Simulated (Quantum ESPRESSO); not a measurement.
## Bands by layer and vacuum level of bilayer T-PtS2

Aim: the bands that angle-resolved photoemission would see on bilayer T-PtS2, and the vacuum level. Spin–orbit coupling is left out of the bands unless a step names it.

Program: Quantum ESPRESSO 7.5. Level of theory: DFT, PBE, plane waves, ultrasoft GBRV pseudopotentials, scalar-relativistic. Results are calculated unless marked as measured.

Report form: the programs' logs are mostly left out.

**1. Starting point**

The structure is trigonal, space group P-3m1 (No. 164). Conventional cell: a = 3.543 Å, b = 3.543 Å, c = 5.039 Å, α = 90.00°, β = 90.00°, γ = 120.00°. Nearest to Pt lie 6 S at 2.34 Å. Nearest to S lie 3 Pt at 2.34 Å. Farther neighbours and most contacts between anions are not listed.

**2. The crystal that the slab is cut from: self-consistent run**

The crystal itself, as given and without relaxation, is the reference for what the surface changes.

Input file scf.in:

```
&control
  calculation = 'scf'
  prefix = 'pes'
  outdir = './tmp'
  pseudo_dir = './pp'
  tprnfor = .true.
  tstress = .true.
/
&system
  ibrav = 0
  nat = 3
  ntyp = 2
  ecutwfc = 40.0
  ecutrho = 200.0
  occupations = 'smearing'
  nbnd = 26
  smearing = 'fd'
  degauss = 0.00147
/
&electrons
  conv_thr = 3e-09
  mixing_beta = 0.5
  electron_maxstep = 120
/
ATOMIC_SPECIES
Pt 195.0840 pt_pbe_v1.4.uspp.F.UPF
S 32.0600 s_pbe_v1.4.uspp.F.UPF
CELL_PARAMETERS angstrom
 3.543200000 0.000000000 0.000000000
 -1.771600000 3.068501211 0.000000000
 0.000000000 0.000000000 5.038800000
ATOMIC_POSITIONS crystal
Pt 0.000000000 0.000000000 0.000000000
S 0.666666667 0.333333333 0.773000000
S 0.333333333 0.666666667 0.227000000
K_POINTS automatic
12 12 6 0 0 0
```

On the command line:

```console
$ OMP_NUM_THREADS=1 mpirun -n 8 pw.x -nk 8 -in scf.in > scf.out
```

Run time: 17 s. Hardware: 8 MPI ranks of Arm Neoverse N1, shared host.

This step gave:

| Item | Value |
| --- | --- |
| free energy | -3523.3017 eV |
| Fermi energy | 11.19 eV |
| pressure | 11.12 GPa |
| gap on the k-mesh | 0.8371 eV |

At this level the gap is 0.84 eV on the k-mesh of the self-consistent run, which can miss the band edges.

**3. The crystal that the slab is cut from: levels for the DOS**

The levels for the density of states are solved on the fixed potential, without another SCF cycle.

nscf.in, as its differences from scf.in of step 2:

```diff
@@ -1,3 +1,3 @@
 &control
-  calculation = 'scf'
+  calculation = 'nscf'
   prefix = 'pes'
@@ -5,4 +5,3 @@
   pseudo_dir = './pp'
-  tprnfor = .true.
-  tstress = .true.
+  verbosity = 'high'
 /
@@ -23,2 +22,3 @@
   electron_maxstep = 120
+  diago_full_acc = .true.
 /
@@ -36,2 +36,2 @@
 K_POINTS automatic
-12 12 6 0 0 0
+12 12 8 0 0 0
```

On the command line:

```console
$ OMP_NUM_THREADS=1 mpirun -n 8 pw.x -nk 8 -in nscf.in > nscf.out
```

The job ended after 22 s (8 MPI ranks; 3 min of CPU time).

**4. Projected DOS and spectra**

projwfc.x splits the states by atom and shell, which the spectra need, since each shell has its own cross section.

Input file projwfc.in:

```
&projwfc
  prefix = 'pes'
  outdir = './tmp'
  filpdos = 'pes'
  ngauss = 0
  degauss = 0.00735
  DeltaE = 0.05
  Emin = -18.81
  Emax = 23.19
/
```

On the command line:

```console
$ OMP_NUM_THREADS=1 mpirun -n 8 projwfc.x -nk 8 -in projwfc.in > projwfc.out
```

Run time: 2.1 s. Hardware: 8 MPI ranks; 16 s of CPU time.

This step gave:

```
zero of energy                                 : valence-band maximum
gap from the DOS mesh                          : 0.811 eV
share of occupied states in no projected shell : 0.0059 of the occupied states in the window
```

This run's widths, added to any smearing of the DOS itself: Gaussian 0.45 eV, Lorentzian 0.1 eV. Intensity against binding energy, zero at the valence-band maximum; values in % of the maximum within 13 eV:

| binding energy (eV) | 21.2 eV | 40.8 eV | 1253.6 eV | 1486.7 eV | 5950 eV |
| --- | --- | --- | --- | --- | --- |
| -1.0 | 0.498 | 0.366 | 0.410 | 0.399 | 0.368 |
| -0.5 | 0.998 | 0.623 | 0.741 | 0.710 | 0.619 |
| 0.0 | 7.72 | 3.52 | 4.82 | 4.46 | 3.44 |
| 0.5 | 17.3 | 9.40 | 11.9 | 11.3 | 9.36 |
| 1.0 | 31.7 | 18.8 | 22.7 | 21.6 | 18.5 |
| 1.5 | 60.9 | 40.4 | 46.3 | 44.6 | 39.7 |
| 2.0 | 55.7 | 43.2 | 47.1 | 46.0 | 43.0 |
| 2.5 | 48.9 | 40.7 | 43.5 | 42.8 | 41.1 |
| 3.0 | 74.3 | 73.6 | 73.6 | 73.7 | 74.3 |
| 3.5 | 64.4 | 71.6 | 68.1 | 68.8 | 70.8 |
| 4.0 | 39.9 | 41.4 | 40.3 | 40.5 | 40.9 |
| 4.5 | 97.5 | 98.1 | 97.8 | 97.8 | 98.0 |
| 5.0 | 63.6 | 60.7 | 61.8 | 61.5 | 61.1 |
| 5.5 | 43.8 | 37.8 | 40.9 | 40.3 | 39.5 |
| 6.0 | 51.6 | 44.8 | 47.9 | 47.3 | 46.4 |
| 6.5 | 89.6 | 85.5 | 85.1 | 84.9 | 84.1 |
| 7.0 | 70.5 | 63.8 | 65.3 | 64.9 | 64.2 |
| 7.5 | 22.9 | 18.3 | 20.1 | 19.8 | 19.5 |
| 8.0 | 4.28 | 3.41 | 3.78 | 3.71 | 3.66 |
| 8.5 | 0.985 | 0.886 | 0.955 | 0.944 | 0.934 |
| 9.0 | 0.583 | 0.546 | 0.602 | 0.595 | 0.589 |
| 9.5 | 0.406 | 0.396 | 0.457 | 0.451 | 0.447 |
| 10.0 | 0.305 | 0.316 | 0.389 | 0.382 | 0.379 |
| 10.5 | 0.240 | 0.272 | 0.369 | 0.361 | 0.359 |
| 11.0 | 0.195 | 0.259 | 0.401 | 0.390 | 0.388 |
| 11.5 | - | 0.288 | 0.527 | 0.509 | 0.508 |
| 12.0 | - | 0.480 | 1.14 | 1.09 | 1.09 |
| 12.5 | - | 2.96 | 8.43 | 8.03 | 7.97 |
| 13.0 | - | 17.9 | 45.6 | 43.6 | 43.4 |
| 13.5 | - | 19.8 | 48.9 | 46.8 | 46.9 |
| 14.0 | - | 7.03 | 20.1 | 19.2 | 19.8 |
| 14.5 | - | 2.81 | 10.8 | 10.2 | 11.0 |
| 15.0 | - | 1.88 | 8.22 | 7.80 | 8.67 |
| 15.5 | - | 0.926 | 4.12 | 3.91 | 4.45 |
| 16.0 | - | 0.180 | 0.556 | 0.531 | 0.580 |
| 16.5 | - | 0.103 | 0.235 | 0.226 | 0.236 |
| 17.0 | - | 0.0802 | 0.164 | 0.158 | 0.163 |

Maxima picked by a test of local sharpness, so broad peaks and shoulders can be missing; peaks within 0.45 eV of a curve's cut are left out. Valence peaks, by row:

| photon energy (eV) | binding energy (eV) | height (% of the maximum within 13 eV) | main shell | its share (%) |
| --- | --- | --- | --- | --- |
| 21.2 | 6.556 | 90.93 | Pt 5d | 75.31 |
| 21.2 | 4.556 | 100 | Pt 5d | 79.21 |
| 21.2 | 3.256 | 92.34 | Pt 5d | 86.45 |
| 21.2 | 1.506 | 61.1 | S 3p | 50.04 |
| 40.8 | 13.26 | 24.78 | Pt 5d | 65.13 |
| 40.8 | 6.556 | 86.64 | Pt 5d | 96.88 |
| 40.8 | 4.556 | 100 | Pt 5d | 97.08 |
| 40.8 | 3.256 | 99.49 | Pt 5d | 98.35 |
| 40.8 | 2.106 | 43.6 | Pt 5d | 93.68 |
| 1254 | 13.26 | 62.14 | S 3s | 74.61 |
| 1254 | 6.556 | 86.26 | Pt 5d | 89.02 |
| 1254 | 4.556 | 100 | Pt 5d | 88.81 |
| 1254 | 3.256 | 95.97 | Pt 5d | 93.27 |
| 1254 | 2.056 | 47.31 | Pt 5d | 78.8 |
| 1254 | 1.556 | 46.68 | Pt 5d | 73.42 |
| 1487 | 13.26 | 59.49 | S 3s | 72.98 |
| 1487 | 6.556 | 86.06 | Pt 5d | 90.91 |
| 1487 | 4.556 | 100 | Pt 5d | 90.49 |
| 1487 | 3.256 | 96.73 | Pt 5d | 94.29 |
| 1487 | 2.056 | 46.31 | Pt 5d | 82.02 |
| 1487 | 1.556 | 45.09 | Pt 5d | 77.45 |
| 5950 | 13.26 | 59.31 | S 3s | 69.88 |
| 5950 | 6.556 | 85.22 | Pt 5d | 95.7 |
| 5950 | 4.556 | 100 | Pt 5d | 94.32 |
| 5950 | 3.256 | 99.19 | Pt 5d | 95.85 |
| 5950 | 2.106 | 43.53 | Pt 5d | 91.16 |

Recipe: projected DOS times atomic cross section and asymmetry factor (unpolarised light, 90° from the beam), occupied states only, a Lorentzian width of 0.1 eV growing by 0 eV per eV of binding energy, and a resolution of 0.45 eV. Curves are cut 10 eV under the photon energy, above any shell that the free atom's threshold puts out of reach, or at the lower edge of the window: 11.2 eV at 21.2 eV, 17.3 eV at 40.8 eV, 17.3 eV at 1253.6 eV, 17.3 eV at 1486.7 eV and 17.3 eV at 5950 eV. Matrix elements of the solid and inelastic losses aren't modelled, nor non-dipole terms, which matter above 3 keV.

Share of each shell in the spectrum's area (%), by photon energy:

| shell | 21.2 eV | 40.8 eV | 1253.6 eV | 1486.7 eV | 5950 eV |
| --- | --- | --- | --- | --- | --- |
| Pt 5d | 69.8 | 93.3 | 74.3 | 76.8 | 81.3 |
| Pt 6s | 0.1 | 0.0 | 0.8 | 0.8 | 2.1 |
| S 3s | 0.0 | 3.0 | 14.6 | 13.9 | 13.5 |
| S 3p | 29.7 | 3.4 | 9.9 | 8.0 | 2.0 |

**5. Relaxing the atoms**

System of this step: PtS2. The cell holds 6 atoms: 4 S and 2 Pt. Cell: a = 3.543 Å, b = 3.543 Å, c = 22.326 Å, α = 90.0°, β = 90.0°, γ = 120.0°. It derives from PtS2. How the cell was made: sheets cut from a layered crystal; 2 sheets. Regions: L1, 1 atom (1 S); L2, 1 atom (1 Pt); L3, 1 atom (1 S); mid, 1 atom (1 S); rest, 2 atoms (1 Pt and 1 S). Vacuum lies along c.

Levels and vacuum steps follow bond lengths, so the atoms are relaxed first. A dispersion term is on, which sets the spacing of the sheets.

Input file relax.in:

```
&control
  calculation = 'vc-relax'
  prefix = 'pes'
  outdir = './tmp'
  pseudo_dir = './pp'
  tprnfor = .true.
  nstep = 45
  forc_conv_thr = 0.00117
/
&system
  ibrav = 0
  nat = 6
  ntyp = 2
  ecutwfc = 40.0
  ecutrho = 200.0
  occupations = 'smearing'
  nbnd = 36
  smearing = 'fd'
  degauss = 0.00147
  vdw_corr = 'dft-d3'
  dftd3_version = 4
/
&electrons
  conv_thr = 6e-09
  mixing_beta = 0.3
  electron_maxstep = 120
  mixing_mode = 'local-TF'
/
&ions
/
&cell
  cell_dofree = '2Dxy'
/
ATOMIC_SPECIES
S 32.0600 s_pbe_v1.4.uspp.F.UPF
Pt 195.0840 pt_pbe_v1.4.uspp.F.UPF
CELL_PARAMETERS angstrom
 3.543200000 0.000000000 0.000000000
 -1.771600000 3.068501211 0.000000000
 0.000000000 0.000000000 22.326415200
ATOMIC_POSITIONS crystal
S 0.333333333 0.666666667 0.664075046
Pt 0.000000000 0.000000000 0.612843911
S 0.666666667 0.333333333 0.561612775
S 0.333333333 0.666666667 0.438387225
Pt 0.000000000 0.000000000 0.387156089
S 0.666666667 0.333333333 0.335924954
K_POINTS automatic
6 6 1 0 0 0
```

On the command line:

```console
$ OMP_NUM_THREADS=1 mpirun -n 8 pw.x -nk 4 -in relax.in > relax.out
```

Wall time 3.4 min (8 MPI ranks); 27 min of CPU time.

Step by step:

| step | energy less that of the first step (eV) | largest force (eV/Å) | volume (Å³) |
| --- | --- | --- | --- |
| 1 | 0.0000 | 1.3544 | 242.74 |
| 2 | -0.1564 | 0.7335 | 245.77 |
| 3 | -0.2195 | 0.2328 | 248.14 |
| 4 | -0.2257 | 0.1294 | 247.96 |
| 5 | -0.2319 | 0.0499 | 247.13 |
| 6 | -0.2391 | 0.0721 | 245.31 |
| 7 | -0.2419 | 0.0675 | 243.64 |
| 8 | -0.2423 | 0.0400 | 243.29 |
| 9 | -0.2424 | 0.0234 | 243.24 |
| 10 | -0.2429 | 0.0235 | 243.24 |

| cell as run | before | after | change |
| --- | --- | --- | --- |
| a (Å) | 3.543 | 3.547 | +0.1 % |
| b (Å) | 3.543 | 3.547 | +0.1 % |

The atoms that moved most (Å, along periodic axes as changes of fractional coordinates times the final cell, across vacuum about the mean position):

| atom | dx | dy | dz | length |
| --- | --- | --- | --- | --- |
| S3 | 0.000 | 0.000 | -0.099 | 0.099 |
| S4 | 0.000 | 0.000 | 0.099 | 0.099 |
| S1 | 0.000 | 0.000 | 0.085 | 0.085 |
| S6 | 0.000 | 0.000 | -0.085 | 0.085 |
| Pt5 | 0.000 | 0.000 | 0.020 | 0.020 |
| Pt2 | 0.000 | 0.000 | -0.020 | 0.020 |

Final coordinates:

```xyz
6
Lattice="3.5469 0.0000 0.0000 -1.7734 3.0717 0.0000 0.0000 0.0000 22.3264" Properties=species:S:1:pos:R:3
S     0.0000    2.0478   14.9111
Pt    0.0000    0.0000   13.6626
S     1.7734    1.0239   12.4395
S     0.0000    2.0478    9.8869
Pt    0.0000    0.0000    8.6638
S     1.7734    1.0239    7.4153
```

A gap read on the k-mesh alone can miss the band edges.

This step gave:

| Quantity | Value |
| --- | --- |
| free energy | -7048.8884 eV |
| Fermi energy | 2.232 eV |
| pressure | -0.098 GPa |
| gap on the k-mesh | 1.242 eV |

The relaxation ends with a largest force of 0.023 eV/Å.

**6. Self-consistent run**

The self-consistent run comes first.

Input file scf.in:

```
&control
  calculation = 'scf'
  prefix = 'pes'
  outdir = './tmp'
  pseudo_dir = './pp'
  tprnfor = .true.
/
&system
  ibrav = 0
  nat = 6
  ntyp = 2
  ecutwfc = 40.0
  ecutrho = 200.0
  occupations = 'smearing'
  nbnd = 36
  smearing = 'fd'
  degauss = 0.00147
/
&electrons
  conv_thr = 6e-09
  mixing_beta = 0.3
  electron_maxstep = 120
  mixing_mode = 'local-TF'
/
ATOMIC_SPECIES
S 32.0600 s_pbe_v1.4.uspp.F.UPF
Pt 195.0840 pt_pbe_v1.4.uspp.F.UPF
CELL_PARAMETERS angstrom
 3.546858360 -0.000000000 0.000000000
 -1.773429180 3.071669450 0.000000000
 0.000000000 0.000000000 22.326415200
ATOMIC_POSITIONS crystal
S 0.333333330 0.666666670 0.667867430
Pt 0.000000000 0.000000000 0.611949390
S 0.666666670 0.333333330 0.557167050
S 0.333333330 0.666666670 0.442832950
Pt 0.000000000 0.000000000 0.388050610
S 0.666666670 0.333333330 0.332132570
K_POINTS automatic
12 12 1 0 0 0
```

On the command line:

```console
$ OMP_NUM_THREADS=1 mpirun -n 8 pw.x -nk 8 -in scf.in > scf.out
```

The job ended after 61 s (8 MPI ranks).

Numbers from this step:

| Quantity | Value |
| --- | --- |
| free energy | -7046.8984 eV |
| Fermi energy | 2.112 eV |
| gap on the k-mesh | 0.9105 eV |

**7. Planar potential and vacuum level**

pp.x writes the bare plus Hartree potential and average.x takes its planar mean, whose flat part in the vacuum is the vacuum level.

Input file pp.in:

```
&inputpp
  prefix = 'pes'
  outdir = './tmp'
  filplot = 'v.dat'
  plot_num = 11
/
```

Input file average.in:

```
1
v.dat
1.0
400
3
3.779
```

On the command line:

```console
$ OMP_NUM_THREADS=1 pp.x -in pp.in > pp.out
$ OMP_NUM_THREADS=1 average.x < average.in > average.out
```

It took 2.9 s on 1 MPI rank.

Numbers from this step:

```yaml
ionisation_potential_upper_face: 5.640 eV
upper_vacuum_level_less_the_lowest_empty_level_kohn_sham_affinity: 4.730 eV
ionisation_potential_lower_face: 5.640 eV
```

The planar mean, electrostatic potential oscillates, so the rows of the table below give means over windows of 1 Å about each position, cut where the curve ends. Its maxima inside the range that stand out by 2 % of the span (Å: eV): 7.9: -8.74, 9.4: -9.32, 11.2: 4.03, 12.9: -9.32, 14.4: -8.74. Its minima: 7.5: -10.9, 8.7: -15.1, 9.8: -11.1, 12.5: -11.1, 13.7: -15.1, 14.8: -10.9.

From the valence-band maximum. The planar mean, electrostatic potential by z; means over each step:

| z (Å) | planar mean, electrostatic potential (eV) |
| --- | --- |
| 0 | 5.64 |
| 1 | 5.64 |
| 2 | 5.64 |
| 3 | 5.64 |
| 4 | 5.64 |
| 5 | 5.60 |
| 6 | 4.87 |
| 7 | -4.41 |
| 8 | -10.8 |
| 9 | -12.6 |
| 10 | -8.16 |
| 11 | 2.99 |
| 12 | -4.25 |
| 13 | -11.2 |
| 14 | -12.4 |
| 15 | -8.17 |
| 16 | 3.56 |
| 17 | 5.54 |
| 18 | 5.63 |
| 19 | 5.64 |
| 20 | 5.64 |
| 21 | 5.64 |
| 22 | 5.64 |

(Part 1 of 3 ends here.)

[Logs are printed without paths, hosts, clocks, repeated set-up lines and the standing remarks that a program may print on its own settings, such as how far it seeks lower states.]

[Hosts, paths, dates, database ids (printed as entryN), source tags and the programs' standing remarks are cut or masked in the printed files.]

[Maps of the electrostatic potential energy from the unnamed code leave out the sawtooth potential of an applied field or a dipole correction, so their vacuum need not be flat; work functions include it.]
